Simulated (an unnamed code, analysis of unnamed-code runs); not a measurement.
## Charge-transition level of C on an N site in AlN (HSE06 on PBE structures): cost of one run

unnamed code; plane-wave PAW DFT, PBE; relaxation of all atoms of a defect supercell. The cell holds 128 atoms.

The input, relax1/input.yaml:

```yaml
relax:
  f_tol: 0.02
  max_steps: 80
  random_displacement: { amplitude: 0.02, seed: 36 }
crystal:
  lattice:
    - [-9.3907068, 5.4217271, 10.03601392]
    - [9.3907068, -5.4217271, 10.03601392]
    - [3.1302356, 5.4217271, -10.03601392]
  atoms:
    - { symbol: Al, position: [0.166474164, 0.08314083, 0.25] }
    - { symbol: Al, position: [0.166474164, 0.33314083, 0.0] }
    - { symbol: Al, position: [0.416474164, 0.08314083, 0.0] }
    - { symbol: Al, position: [0.416474164, 0.33314083, 0.25] }
    - { symbol: Al, position: [0.20814083, 0.041474164, 0.0] }
    - { symbol: Al, position: [0.20814083, 0.291474164, 0.25] }
    - { symbol: Al, position: [0.45814083, 0.041474164, 0.25] }
    - { symbol: Al, position: [0.45814083, 0.291474164, 0.0] }
    - { symbol: "N", position: [0.01185917, 0.178525836, 0.0] }
    - { symbol: "N", position: [0.01185917, 0.428525836, 0.25] }
    - { symbol: "N", position: [0.26185917, 0.178525836, 0.25] }
    - { symbol: "N", position: [0.26185917, 0.428525836, 0.0] }
    - { symbol: "N", position: [0.053525836, 0.13685917, 0.25] }
    - { symbol: "N", position: [0.053525836, 0.38685917, 0.0] }
    - { symbol: "N", position: [0.303525836, 0.13685917, 0.0] }
    - { symbol: "N", position: [0.303525836, 0.38685917, 0.25] }
    - { symbol: Al, position: [0.166474164, 0.08314083, 0.75] }
    - { symbol: Al, position: [0.166474164, 0.33314083, 0.5] }
    - { symbol: Al, position: [0.416474164, 0.08314083, 0.5] }
    - { symbol: Al, position: [0.416474164, 0.33314083, 0.75] }
    - { symbol: Al, position: [0.20814083, 0.041474164, 0.5] }
    - { symbol: Al, position: [0.20814083, 0.291474164, 0.75] }
    - { symbol: Al, position: [0.45814083, 0.041474164, 0.75] }
    - { symbol: Al, position: [0.45814083, 0.291474164, 0.5] }
    - { symbol: "N", position: [0.01185917, 0.178525836, 0.5] }
    - { symbol: "N", position: [0.01185917, 0.428525836, 0.75] }
    - { symbol: "N", position: [0.26185917, 0.178525836, 0.75] }
    - { symbol: "N", position: [0.26185917, 0.428525836, 0.5] }
    - { symbol: "N", position: [0.053525836, 0.13685917, 0.75] }
    - { symbol: "N", position: [0.053525836, 0.38685917, 0.5] }
    - { symbol: "N", position: [0.303525836, 0.13685917, 0.5] }
    - { symbol: "N", position: [0.303525836, 0.38685917, 0.75] }
    - { symbol: Al, position: [0.166474164, 0.58314083, 0.25] }
    - { symbol: Al, position: [0.166474164, 0.83314083, 0.0] }
    - { symbol: Al, position: [0.416474164, 0.58314083, 0.0] }
    - { symbol: Al, position: [0.416474164, 0.83314083, 0.25] }
    - { symbol: Al, position: [0.20814083, 0.541474164, 0.0] }
    - { symbol: Al, position: [0.20814083, 0.791474164, 0.25] }
    - { symbol: Al, position: [0.45814083, 0.541474164, 0.25] }
    - { symbol: Al, position: [0.45814083, 0.791474164, 0.0] }
    - { symbol: "N", position: [0.01185917, 0.678525836, 0.0] }
    - { symbol: "N", position: [0.01185917, 0.928525836, 0.25] }
    - { symbol: "N", position: [0.26185917, 0.678525836, 0.25] }
    - { symbol: "N", position: [0.26185917, 0.928525836, 0.0] }
    - { symbol: "N", position: [0.053525836, 0.63685917, 0.25] }
    - { symbol: "N", position: [0.053525836, 0.88685917, 0.0] }
    - { symbol: "N", position: [0.303525836, 0.63685917, 0.0] }
    - { symbol: "N", position: [0.303525836, 0.88685917, 0.25] }
    - { symbol: Al, position: [0.166474164, 0.58314083, 0.75] }
    - { symbol: Al, position: [0.166474164, 0.83314083, 0.5] }
    - { symbol: Al, position: [0.416474164, 0.58314083, 0.5] }
    - { symbol: Al, position: [0.416474164, 0.83314083, 0.75] }
    - { symbol: Al, position: [0.20814083, 0.541474164, 0.5] }
    - { symbol: Al, position: [0.20814083, 0.791474164, 0.75] }
    - { symbol: Al, position: [0.45814083, 0.541474164, 0.75] }
    - { symbol: Al, position: [0.45814083, 0.791474164, 0.5] }
    - { symbol: "N", position: [0.01185917, 0.678525836, 0.5] }
    - { symbol: "N", position: [0.01185917, 0.928525836, 0.75] }
    - { symbol: "N", position: [0.26185917, 0.678525836, 0.75] }
    - { symbol: "N", position: [0.26185917, 0.928525836, 0.5] }
    - { symbol: "N", position: [0.053525836, 0.63685917, 0.75] }
    - { symbol: "N", position: [0.053525836, 0.88685917, 0.5] }
    - { symbol: "N", position: [0.303525836, 0.63685917, 0.5] }
    - { symbol: "N", position: [0.303525836, 0.88685917, 0.75] }
    - { symbol: Al, position: [0.666474164, 0.08314083, 0.25] }
    - { symbol: Al, position: [0.666474164, 0.33314083, 0.0] }
    - { symbol: Al, position: [0.916474164, 0.08314083, 0.0] }
    - { symbol: Al, position: [0.916474164, 0.33314083, 0.25] }
    - { symbol: Al, position: [0.70814083, 0.041474164, 0.0] }
    - { symbol: Al, position: [0.70814083, 0.291474164, 0.25] }
    - { symbol: Al, position: [0.95814083, 0.041474164, 0.25] }
    - { symbol: Al, position: [0.95814083, 0.291474164, 0.0] }
    - { symbol: "N", position: [0.51185917, 0.178525836, 0.0] }
    - { symbol: "N", position: [0.51185917, 0.428525836, 0.25] }
    - { symbol: "N", position: [0.76185917, 0.178525836, 0.25] }
    - { symbol: "N", position: [0.76185917, 0.428525836, 0.0] }
    - { symbol: "N", position: [0.553525836, 0.13685917, 0.25] }
    - { symbol: "N", position: [0.553525836, 0.38685917, 0.0] }
    - { symbol: "N", position: [0.803525836, 0.13685917, 0.0] }
    - { symbol: "N", position: [0.803525836, 0.38685917, 0.25] }
    - { symbol: Al, position: [0.666474164, 0.08314083, 0.75] }
    - { symbol: Al, position: [0.666474164, 0.33314083, 0.5] }
    - { symbol: Al, position: [0.916474164, 0.08314083, 0.5] }
    - { symbol: Al, position: [0.916474164, 0.33314083, 0.75] }
    - { symbol: Al, position: [0.70814083, 0.041474164, 0.5] }
    - { symbol: Al, position: [0.70814083, 0.291474164, 0.75] }
    - { symbol: Al, position: [0.95814083, 0.041474164, 0.75] }
    - { symbol: Al, position: [0.95814083, 0.291474164, 0.5] }
    - { symbol: "N", position: [0.51185917, 0.178525836, 0.5] }
    - { symbol: "N", position: [0.51185917, 0.428525836, 0.75] }
    - { symbol: "N", position: [0.76185917, 0.178525836, 0.75] }
    - { symbol: "N", position: [0.76185917, 0.428525836, 0.5] }
    - { symbol: "N", position: [0.553525836, 0.13685917, 0.75] }
    - { symbol: C, position: [0.563489952, 0.396823285, 0.5] }
    - { symbol: "N", position: [0.803525836, 0.13685917, 0.5] }
    - { symbol: "N", position: [0.803525836, 0.38685917, 0.75] }
    - { symbol: Al, position: [0.666474164, 0.58314083, 0.25] }
    - { symbol: Al, position: [0.666474164, 0.83314083, 0.0] }
    - { symbol: Al, position: [0.916474164, 0.58314083, 0.0] }
    - { symbol: Al, position: [0.916474164, 0.83314083, 0.25] }
    - { symbol: Al, position: [0.70814083, 0.541474164, 0.0] }
    - { symbol: Al, position: [0.70814083, 0.791474164, 0.25] }
    - { symbol: Al, position: [0.95814083, 0.541474164, 0.25] }
    - { symbol: Al, position: [0.95814083, 0.791474164, 0.0] }
    - { symbol: "N", position: [0.51185917, 0.678525836, 0.0] }
    - { symbol: "N", position: [0.51185917, 0.928525836, 0.25] }
    - { symbol: "N", position: [0.76185917, 0.678525836, 0.25] }
    - { symbol: "N", position: [0.76185917, 0.928525836, 0.0] }
    - { symbol: "N", position: [0.553525836, 0.63685917, 0.25] }
    - { symbol: "N", position: [0.553525836, 0.88685917, 0.0] }
    - { symbol: "N", position: [0.803525836, 0.63685917, 0.0] }
    - { symbol: "N", position: [0.803525836, 0.88685917, 0.25] }
    - { symbol: Al, position: [0.666474164, 0.58314083, 0.75] }
    - { symbol: Al, position: [0.666474164, 0.83314083, 0.5] }
    - { symbol: Al, position: [0.916474164, 0.58314083, 0.5] }
    - { symbol: Al, position: [0.916474164, 0.83314083, 0.75] }
    - { symbol: Al, position: [0.70814083, 0.541474164, 0.5] }
    - { symbol: Al, position: [0.70814083, 0.791474164, 0.75] }
    - { symbol: Al, position: [0.95814083, 0.541474164, 0.75] }
    - { symbol: Al, position: [0.95814083, 0.791474164, 0.5] }
    - { symbol: "N", position: [0.51185917, 0.678525836, 0.5] }
    - { symbol: "N", position: [0.51185917, 0.928525836, 0.75] }
    - { symbol: "N", position: [0.76185917, 0.678525836, 0.75] }
    - { symbol: "N", position: [0.76185917, 0.928525836, 0.5] }
    - { symbol: "N", position: [0.553525836, 0.63685917, 0.75] }
    - { symbol: "N", position: [0.553525836, 0.88685917, 0.5] }
    - { symbol: "N", position: [0.803525836, 0.63685917, 0.5] }
    - { symbol: "N", position: [0.803525836, 0.88685917, 0.75] }
  host:
    repeats: [2, 2, 2]
    atoms:
      - { symbol: Al, position: [0.332948327, 0.16628166, 0.5] }
      - { symbol: Al, position: [0.332948327, 0.66628166, 0.0] }
      # ... 14 more atoms of the perfect host
total_charge: -1
basis:
  ecutwfc: 420
  xc_grid: 2
hamiltonian:
  xc: pbe
kpoints:
  mp_grid: { grid: [1, 1, 1], shift: [0.25, 0.25, 0.25] }
scf:
  occupations: { method: fermi_dirac, width: 0.01 }
  max_iter: 120
output:
  forces: true
  charged_corrections:
    epsilon: [4.48, 4.48, 4.7]
    static_epsilon: [8.29, 8.29, 9.84]
    defect_position: [0.553333, 0.386667, 0.5]
checkpoint:
  write: "../relax1.run"
  compress: false
  write_wavefunctions: true
  write_every: 100000
```

Command:

```console
$ dft run input.yaml --threads 4 --pin off --max-ram 7536MiB --backend cpu --events-out ev --progress --plain --runs-dir out
```

For reference, a run of the same kind (128 atoms, 1 k-point, 384 bands, 26,661 plane waves and two spins; 96 SCF cycles) took 14 min and 5.5 GiB on the same hardware.

What time and memory should one allow on 4 threads of Arm Neoverse V1, shared host?

A cutoff of 420 eV is a sphere of radius 10.5 Å⁻¹, so a cell of 1363 Å³ holds about V·G³/6π² = 26,629 plane waves. At two electrons a band, the 512 electrons need 256 bands, and 128 more are carried. The run has 1 k-point, 384 bands and 26,661 plane waves. Taking the work of a cycle as k-points × spins × bands × plane waves, that is 0.5 times the reference, or 7 min at the reference's 96 cycles. The run needed 27 SCF cycles over 5 ionic steps, which makes it about 2 min. One copy of the wavefunctions takes 0.15 GiB at 16 bytes a coefficient, against 0.31 GiB in the reference; grids, projectors and work arrays come on top. Measured: about 2.4 min, with a peak of 3.1 GiB. The estimate holds within 25 %.

[Logs are printed without paths, hosts, clocks, repeated set-up lines and the standing remarks that a program may print on its own settings, such as how far it seeks lower states.]

[Hosts, paths, dates, database ids (printed as entryN), source tags and the programs' standing remarks are cut or masked in the printed files.]

[For some hosts the program warned that the k-mesh of the response run may be too coarse for force constants and the static dielectric constant; such warnings are not shown here.]
